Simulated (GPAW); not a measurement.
Se on a S site in Ta2CS2, Se K edge of atom 9, with 3 Ta at 2.62 Å (pyramidal; the defect atom itself). Method: GPAW, PBE, excited-electron core hole (neutral cell), 20-atom cell with 6.6 Å between holes, 4×4×4 k points, dipole transitions, Gaussian full width 2.33 eV up to 4 eV, rising linearly to 3.5 eV at 25 eV, without spin-orbit coupling.

```xyz
20
Lattice="-3.2878 5.6947 0.0000 -3.2878 -5.6947 0.0000 0.0000 3.7965 8.8648" Properties=species:S:1:pos:R:3 pbc="T T T"
Ta   -3.2878    1.8982    1.1836
Ta   -4.9273   -0.9517    1.1936
Ta   -3.2878   -3.7913    1.1936
Ta   -1.6484   -0.9517    1.1936
Ta   -3.2878    1.8982    7.6953
Ta   -1.6335    4.7396    7.6947
Ta   -3.2878    7.6050    7.6947
Ta   -4.9422    4.7396    7.6947
Se   -3.2878    5.6947    5.8990
S    -4.9308    2.8468    6.0672
S    -3.2878    0.0011    6.0672
S    -1.6449    2.8468    6.0672
S    -3.2878   -1.8982    2.8195
S    -1.6471    0.9509    2.8113
S    -3.2878    3.7928    2.8113
S    -4.9286    0.9509    2.8113
C    -3.2878    5.6947    0.0125
C    -4.9305    2.8466    0.0031
C    -3.2878    0.0015    0.0031
C    -1.6452    2.8466    0.0031
```

Energy from the lowest empty level; a common scale on which the isotropic spectrum has a mean of 1 over the first 20 eV.

```tsv
E (eV)	curve 1	curve 2
-2.00	0.02	0.03
-1.25	0.08	0.12
-0.50	0.22	0.33
0.25	0.43	0.62
1.00	0.67	0.95
1.75	0.87	1.30
2.50	1.01	1.45
3.25	1.13	1.21
4.00	1.32	0.81
4.75	1.57	0.59
5.50	1.67	0.60
6.25	1.55	0.71
7.00	1.36	0.81
7.75	1.25	0.89
8.50	1.23	0.97
9.25	1.24	1.07
10.00	1.25	1.24
10.75	1.27	1.44
11.50	1.27	1.53
12.25	1.21	1.44
13.00	1.05	1.24
13.75	0.85	1.04
14.50	0.71	0.89
15.25	0.67	0.80
16.00	0.66	0.73
16.75	0.66	0.69
17.50	0.64	0.71
18.25	0.64	0.79
19.00	0.66	0.92
19.75	0.70	1.03
20.50	0.77	1.08
21.25	0.88	1.09
22.00	1.02	1.10
22.75	1.16	1.12
23.50	1.24	1.14
24.25	1.25	1.14
25.00	1.21	1.10
25.75	1.14	1.05
26.50	1.08	1.02
27.25	1.04	1.03
```

The curves are for the electric vector along different Cartesian axes of the cell as given, for this one atom. Which is which?

Curve 1: along z, main maxima 5.4 eV (1.67), 11.2 eV (1.28) and 24.0 eV (1.25). Curve 2: along x (the other in-plane axis gives the same curve within 3 %), main maxima 2.4 eV (1.46), 11.4 eV (1.53) and 23.8 eV (1.15). A K edge sees empty p states; the first features are Se p mixed into the empty d states of the Ta neighbours, and the broad ones above probably into the cations' higher empty bands. Each direction probes the empty orbitals that point along it. The script folds with a Gaussian, whereas the core hole's own line is a Lorentzian, so the onset is too steep and the first peak too high. The cell shows no gap over 0.35 eV; the host's own band filling, the defect's levels or the functional may be the cause.

Measured cost of the runs behind these results (GPAW, PBE, Ta8C4SeS7, 20 atoms, k-mesh 3×3×3, cutoff 400 eV), all on 4 MPI ranks of AMD EPYC 9R45 (Zen 5), shared host:

| run | spectrum's k-mesh | empty bands | core hole | wall time |
| --- | --- | --- | --- | --- |
| SCF | – | – | – | 30 s |
| core-level spectrum | 4×4×4 | 196 | XCH | 2.1 min |

[Banner, clock and machine lines of the logs are left out without a mark of their own.]

[Logs are printed without paths, hosts, clocks, repeated set-up lines and the standing remarks that a program may print on its own settings, such as how far it seeks lower states.]

[Hosts, paths, dates, database ids (printed as entryN), source tags and the programs' standing remarks are cut or masked in the printed files.]

[Lists of maxima count a maximum above −3 eV only where it reaches 4 % of the highest in the window and stands out from its surroundings by 2 % of it (1.5 % where it reaches 55 %); shoulders and weaker maxima are passed over, and of the rest the first, up to two pre-edge ones and the few strongest are named.]
